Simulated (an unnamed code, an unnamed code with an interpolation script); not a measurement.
Entries from a set of simulations; values are calculated unless marked as measured.

**G0W0 band structure of Si2N2O (Sinoite)**

It takes space group Cmc2_1 (No. 36, orthorhombic). The conventional cell has a = 8.869 Å, b = 5.493 Å, c = 4.849 Å, α = 90.00°, β = 90.00°, γ = 90.00°. Si has 1 O at 1.62 Å and 3 N at 1.72 Å nearest. Nearest to N lie 3 Si at 1.72 Å. Nearest to O lie 2 Si at 1.62 Å. Farther neighbours and most contacts between anions are not listed.

- method: DFT, LDA, plane waves, PAW; PAW set soft_1 (and 3 further levels or steps)
- program: the unnamed code and the unnamed code with an interpolation script 0.2.0
- settings of one run: cutoff 420 eV, 4×4×4 k-mesh, smearing width 0.02 eV, PAW set soft 1
- notes: Geometry: measured cell, ions relaxed with LDA. At the band edge the lightest electron mass is 0.44 m_e at the start and 0.42 m_e in G0W0; the G0W0 masses rest on corrections from the 4×4×4 mesh alone and are rough. Bands and cutoff are finite, so the gap is not at the basis limit. The miss can reach some tenths of an eV and take either sign; the mesh is an error of its own. Above the frozen window of the model the interpolated levels need not meet the computed ones, even at points of the mesh.
- LDA gap: 4.94 eV
- G0W0 gap over the zone: 7.02 eV, direct
- least direct G0W0 gap, in the model: 7.02 eV
- GW settings: 4×4×4 mesh, 542 empty bands, screening to 160 eV, PAW set soft_1 files
- known limits: not at the basis limit

The Wannier model follows the LDA bands to 1 meV r.m.s. near the gap. The G0W0 gap over the zone is 7.02 eV, direct, from Γ to Γ; on the mesh alone it is 7.02 eV, nearly the same.

Wall times in the study that this comes from, which may hold more runs than are used here (unnamed code, LDA, Si2N2O, 10 atoms, k-mesh 4×4×4, cutoff 420 eV), all on 1 × NVIDIA H100 80GB HBM3 (shared by up to 6 runs) with 3 threads of AMD EPYC 7R13 (Zen 3), shared host:

| run | empty bands | screening cutoff | frequencies | wall time |
| --- | --- | --- | --- | --- |
| SCF and bands | – | – | – | 18 s |
| SCF and Wannier overlaps | – | – | – | 33 s |
| G0W0 | 542 | 160 eV | contour deformation | 2.7 min |

[Runs of the session that timed out or met a known fault of the program may be left out.]

[Hosts, paths, dates, database ids (printed as entryN), source tags and the programs' standing remarks are cut or masked in the printed files.]
